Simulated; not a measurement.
**CdSe (Cadmoselite): G0W0 against the exchange fraction of its start**

How do the start's gap and the G0W0 gap of CdSe (Cadmoselite) follow the exact-exchange fraction?

Calculated with an electronic-structure code; G0W0 on a series of starts, plane waves, PAW.

This is a report of a sequence of runs, with most program output left out.

The database entry behind the starting cell differs from later determinations by our own check (inner coordinate of an old entry), so it need not match the best structure at ambient conditions.

In doubt: masses and optical values from hybrid runs of this build are listed as unsure, which bears on the screening that GW takes from such a start.

## (1) Starting point

Symmetry: P6_3mc, No. 186, hexagonal system. Conventional cell: a = 4.300 Å, b = 4.300 Å, c = 7.020 Å, α = 90.00°, β = 90.00°, γ = 120.00°. Nearest to Cd lie 4 Se at 2.61 to 2.70 Å. Se has 4 Cd at 2.61 to 2.70 Å nearest. Farther neighbours and most contacts between anions are not listed.

The cell and positions come from the Crystallography Open Database and are kept as given unless a step says otherwise.

## (2) Start PBE

Now the one-shot GW correction: screening in the RPA, then the self-energy of the levels asked for. This step takes PAW set soft_1 files.

This step: G0W0 on PBE, plane waves, PAW; PAW set soft_1.

Contents of input.yaml:

```yaml
crystal:
  lattice:
    - [4.3, 0.0, 0.0]
    - [-2.15, 3.7239092363, 0.0]
    - [0.0, 0.0, 7.02]
  atoms:
    - { symbol: Cd, position: [0.3333333333, 0.6666666667, 0.0] }
    - { symbol: Cd, position: [0.6666666667, 0.3333333333, 0.5] }
    - { symbol: Se, position: [0.3333333333, 0.6666666667, 0.385] }
    - { symbol: Se, position: [0.6666666667, 0.3333333333, 0.885] }
kpoints:
  mp_grid: { grid: [6, 6, 4] }
hamiltonian:
  xc: pbe
  pseudopotentials: { kind: paw, paw: { folder: soft_1 } }
scf:
  occupations: { method: fixed }
gw:
  n_empty_bands: 468
  ecut_chi: 150.0
  qp_bands: [v2, c2]
  qp_kpoints: band_edges
  screening: { model: contour_deformation }
```

Started as:

```console
> dft run input.yaml --threads 3 --pin off --max-ram 92160MiB --backend cuda --events-out ev --progress --plain --runs-dir out --devices 1 --max-vram 13GiB
```

Wall time 67 s (1 × NVIDIA H100 80GB HBM3 (shared by 6 runs) with 3 threads of AMD EPYC 7R13 (Zen 3), shared host); peak memory 2.5 GiB.

This step gave:

| Item | Value |
| --- | --- |
| bands summed | 504 |
| RPA ε∞ on this mesh (eigenvalues) | 10.97, 11.31, 11.31 |
| plane waves in the screening matrix | 465 |
| q-points in the mesh | 144 |
| G0W0 gap on the mesh | 1.359 eV |
| k of the valence top | 0, 0, 0 |
| k of the conduction bottom | 0, 0, 0 |
| starting gap on the mesh | 0.7010 eV |
| Z at the valence top | 0.7339 |
| Z at the conduction bottom | 0.7681 |
| least direct G0W0 gap on the computed points | 1.359 eV |

The gap on the mesh goes from 0.70 eV to 1.36 eV, a correction of +0.66 eV. The program marks an edge row as in doubt. Between the two edge states, bare exchange in place of the xc potential would open the gap by 5.85 eV, and correlation takes back 5.20 eV.

## (3) Start PBE with 5 % exact exchange

The share of exact exchange in the start is moved, to follow start and result together. These starts are built on PBE, whatever the semilocal base run was.

This step: G0W0 on PBE (exact-exchange fraction 0.05), plane waves, PAW; PAW set soft_1.

Edit input.yaml of step 2 so:

```diff
@@ -13,3 +13,3 @@
 hamiltonian:
-  xc: pbe
+  xc: { exchange: pbe, correlation: pbe, exx: { coeff: 0.05 } }
   pseudopotentials: { kind: paw, paw: { folder: soft_1 } }
```

The job ended after 96 s (1 × NVIDIA H100 80GB HBM3 (shared by 6 runs) with 3 threads; peak memory 2.9 GiB).

Numbers from this step:

```
bands summed                                 : 504
RPA ε∞ on this mesh (eigenvalues)            : 7.850, 8.089, 8.089
plane waves in the screening matrix          : 465
q-points in the mesh                         : 144
G0W0 gap on the mesh                         : 1.591 eV
k of the valence top                         : 0, 0, 0
k of the conduction bottom                   : 0, 0, 0
starting gap on the mesh                     : 0.9895 eV
Z at the valence top                         : 0.7575
Z at the conduction bottom                   : 0.7917
least direct G0W0 gap on the computed points : 1.591 eV
```

Against the run with 6×6×4 mesh, 468 empty bands, screening to 150 eV, PAW set soft_1 files on PBE, the gap moves by +0.23 eV, while the start moved by +0.29 eV.

## (4) Start PBE with 10 % exact exchange

This step: G0W0 on PBE (exact-exchange fraction 0.1), plane waves, PAW; PAW set soft_1.

Edit input.yaml of step 3 so:

```diff
@@ -13,3 +13,3 @@
 hamiltonian:
-  xc: { exchange: pbe, correlation: pbe, exx: { coeff: 0.05 } }
+  xc: { exchange: pbe, correlation: pbe, exx: { coeff: 0.1 } }
   pseudopotentials: { kind: paw, paw: { folder: soft_1 } }
```

Wall time 1.8 min (1 × NVIDIA H100 80GB HBM3 (shared by 6 runs) with 3 threads); peak memory 3 GiB.

Numbers from this step:

```
bands summed                                 : 504
RPA ε∞ on this mesh (eigenvalues)            : 6.452, 6.640, 6.640
plane waves in the screening matrix          : 465
G0W0 gap on the mesh                         : 1.761 eV
k of the valence top                         : 0, 0, 0
k of the conduction bottom                   : 0, 0, 0
starting gap on the mesh                     : 1.289 eV
least direct G0W0 gap on the computed points : 1.761 eV
```

Against the run with 6×6×4 mesh, 468 empty bands, screening to 150 eV, PAW set soft_1 files on PBE with 5 % exact exchange, the gap moves by +0.17 eV, while the start moved by +0.30 eV.

## (5) Start PBE with 35 % exact exchange

This step: G0W0 on PBE (exact-exchange fraction 0.35), plane waves, PAW; PAW set soft_1.

Edit input.yaml of step 4 so:

```diff
@@ -13,3 +13,3 @@
 hamiltonian:
-  xc: { exchange: pbe, correlation: pbe, exx: { coeff: 0.1 } }
+  xc: { exchange: pbe, correlation: pbe, exx: { coeff: 0.35 } }
   pseudopotentials: { kind: paw, paw: { folder: soft_1 } }
```

It took 2.1 min on 1 × NVIDIA H100 80GB HBM3 (shared by 6 runs) with 3 threads; peak memory 3.1 GiB; 2.8 min of CPU time.

Numbers from this step:

- bands summed: 504
- RPA ε∞ on this mesh (eigenvalues): 4.153, 4.213, 4.213
- plane waves in the screening matrix: 465
- G0W0 gap on the mesh: 2.443 eV
- k of the valence top: 0, 0, 0
- k of the conduction bottom: 0, 0, 0
- starting gap on the mesh: 2.914 eV
- least direct G0W0 gap on the computed points: 2.443 eV

Against the run with 6×6×4 mesh, 468 empty bands, screening to 150 eV, PAW set soft_1 files on PBE with 10 % exact exchange, the gap moves by +0.68 eV, while the start moved by +1.62 eV.

## (6) Start PBE with 40 % exact exchange

This step: G0W0 on PBE (exact-exchange fraction 0.4), plane waves, PAW; PAW set soft_1.

Edit input.yaml of step 5 so:

```diff
@@ -13,3 +13,3 @@
 hamiltonian:
-  xc: { exchange: pbe, correlation: pbe, exx: { coeff: 0.35 } }
+  xc: { exchange: pbe, correlation: pbe, exx: { coeff: 0.4 } }
   pseudopotentials: { kind: paw, paw: { folder: soft_1 } }
```

Wall time 2.1 min (1 × NVIDIA H100 80GB HBM3 (shared by 6 runs) with 3 threads); peak memory 3.1 GiB.

This step gave:

* bands summed: 504
* RPA ε∞ on this mesh (eigenvalues): 3.936, 3.984, 3.984
* plane waves in the screening matrix: 465
* G0W0 gap on the mesh: 2.567 eV
* k of the valence top: 0, 0, 0
* k of the conduction bottom: 0, 0, 0
* starting gap on the mesh: 3.259 eV
* least direct G0W0 gap on the computed points: 2.567 eV

Against the run with 6×6×4 mesh, 468 empty bands, screening to 150 eV, PAW set soft_1 files on PBE with 35 % exact exchange, the gap moves by +0.12 eV, while the start moved by +0.35 eV.

## (7) Start PBE with 50 % exact exchange

This step: G0W0 on PBE (exact-exchange fraction 0.5), plane waves, PAW; PAW set soft_1.

Edit input.yaml of step 6 so:

```diff
@@ -13,3 +13,3 @@
 hamiltonian:
-  xc: { exchange: pbe, correlation: pbe, exx: { coeff: 0.4 } }
+  xc: { exchange: pbe, correlation: pbe, exx: { coeff: 0.5 } }
   pseudopotentials: { kind: paw, paw: { folder: soft_1 } }
```

Run time: 1.9 min. Hardware: 1 × NVIDIA H100 80GB HBM3 (shared by 6 runs) with 3 threads; peak memory 3.1 GiB; 2.5 min of CPU time.

Numbers from this step:

```yaml
bands_summed: 504
rpa_eps_infinity_on_this_mesh_eigenvalues: 3.585, 3.616, 3.616
plane_waves_in_the_screening_matrix: 465
g0w0_gap_on_the_mesh: 2.809 eV
k_of_the_valence_top: 0, 0, 0
k_of_the_conduction_bottom: 0, 0, 0
starting_gap_on_the_mesh: 3.967 eV
least_direct_g0w0_gap_on_the_computed_points: 2.809 eV
```

Against the run with 6×6×4 mesh, 468 empty bands, screening to 150 eV, PAW set soft_1 files on PBE with 40 % exact exchange, the gap moves by +0.24 eV, while the start moved by +0.71 eV.

## (8) Start Hartree-Fock

This step: G0W0 on Hartree-Fock, plane waves, PAW; PAW set soft_1.

Edit input.yaml of step 7 so:

```diff
@@ -13,3 +13,3 @@
 hamiltonian:
-  xc: { exchange: pbe, correlation: pbe, exx: { coeff: 0.5 } }
+  xc: hf
   pseudopotentials: { kind: paw, paw: { folder: soft_1 } }
```

Elapsed: 2.1 min, on 1 × NVIDIA H100 80GB HBM3 (shared by 6 runs) with 3 threads; peak memory 2.9 GiB; 2.8 min of CPU time.

Numbers from this step:

| Property | Result |
| --- | --- |
| bands summed | 504 |
| RPA ε∞ on this mesh (eigenvalues) | 2.610, 2.619, 2.619 |
| plane waves in the screening matrix | 465 |
| G0W0 gap on the mesh | 3.840 eV |
| k of the valence top | 0, 0, 0 |
| k of the conduction bottom | 0, 0, 0 |
| starting gap on the mesh | 7.707 eV |
| least direct G0W0 gap on the computed points | 3.840 eV |

Against the run with 6×6×4 mesh, 468 empty bands, screening to 150 eV, PAW set soft_1 files on PBE with 50 % exact exchange, the gap moves by +1.03 eV, while the start moved by +3.74 eV.

## (9) The series

All with 6×6×4 mesh, 468 empty bands, screening to 150 eV, PAW set soft_1 files. The hybrids mix exact exchange into PBE; the row at zero is PBE, and that at one is Hartree-Fock, without correlation. Times are wall times on 1 × NVIDIA H100 80GB HBM3 (shared by 6 runs) with 3 threads of AMD EPYC 7R13 (Zen 3), shared host, good to a factor of about two.

| exact-exchange fraction | starting gap (eV) | G0W0 gap (eV) | shift (eV) | mean RPA ε∞ | time |
| --- | --- | --- | --- | --- | --- |
| 0 | 0.70 | 1.36 | +0.66 | 11.20 | 67 s |
| 0.05 | 0.99 | 1.59 | +0.60 | 8.01 | 96 s |
| 0.1 | 1.29 | 1.76 | +0.47 | 6.58 | 1.8 min |
| 0.35 | 2.91 | 2.44 | −0.47 | 4.19 | 2.1 min |
| 0.4 | 3.26 | 2.57 | −0.69 | 3.97 | 2.1 min |
| 0.5 | 3.97 | 2.81 | −1.16 | 3.61 | 1.9 min |
| 1 | 7.71 | 3.84 | −3.87 | 2.62 | 2.1 min |

The parts of the quasiparticle energy at the two band edges (eV; QP = start + Σx + Σc − Vxc):

| run | edge | start | Σx | Σc | Vxc | Z | QP |
| --- | --- | --- | --- | --- | --- | --- | --- |
| PBE | valence top | 7.30 | -19.95 | 1.83 | -17.50 | 0.73 | 6.68 |
| PBE | conduction bottom | 8.00 | -9.48 | -3.37 | -12.88 | 0.77 | 8.04 |
| Hartree-Fock | valence top | 4.69 | -19.31 | 1.05 | -19.29 | 0.88 | 5.72 |
| Hartree-Fock | conduction bottom | 12.39 | -7.28 | -2.86 | -7.30 | 0.90 | 9.56 |

For a hybrid start, Vxc holds its share of exact exchange.

## (10) What came out

```
PBE                          : start 0.70 eV, G0W0 1.36 eV
PBE with 5 % exact exchange  : start 0.99 eV, G0W0 1.59 eV
PBE with 10 % exact exchange : start 1.29 eV, G0W0 1.76 eV
PBE with 35 % exact exchange : start 2.91 eV, G0W0 2.44 eV
PBE with 40 % exact exchange : start 3.26 eV, G0W0 2.57 eV
PBE with 50 % exact exchange : start 3.97 eV, G0W0 2.81 eV
Hartree-Fock                 : start 7.71 eV, G0W0 3.84 eV
known limits                 : not at the basis limit; no spin-orbit coupling
```

From 0 to 1 the starting gap changes by +7.01 eV and the G0W0 gap by +2.48 eV, while the mean ε∞ goes from 11.20 to 2.62. Bands and cutoff are finite, so the gap is not at the basis limit. The miss can reach some tenths of an eV and take either sign; the mesh is an error of its own. The program warns that the mesh is coarse for exact exchange, which bears on the hybrid start's gap. The many-body steps are scalar-relativistic: spin-orbit coupling is not in them. The program marks a band-edge row as in doubt, so the gap is less sure than its digits.

[Paths, hosts, dates, memory and timing lines, banners, echoed tables and standing remarks are left out of the program output.]

[Logs are printed without paths, hosts, clocks, repeated set-up lines and the standing remarks that a program may print on its own settings, such as how far it seeks lower states.]

[Runs of the session that timed out or met a known fault of the program may be left out.]

[Cells called generated may have been cut or substituted from an entry of the Crystallography Open Database or the Materials Project.]

[Hosts, paths, dates, database ids (printed as entryN), source tags and the programs' standing remarks are cut or masked in the printed files.]
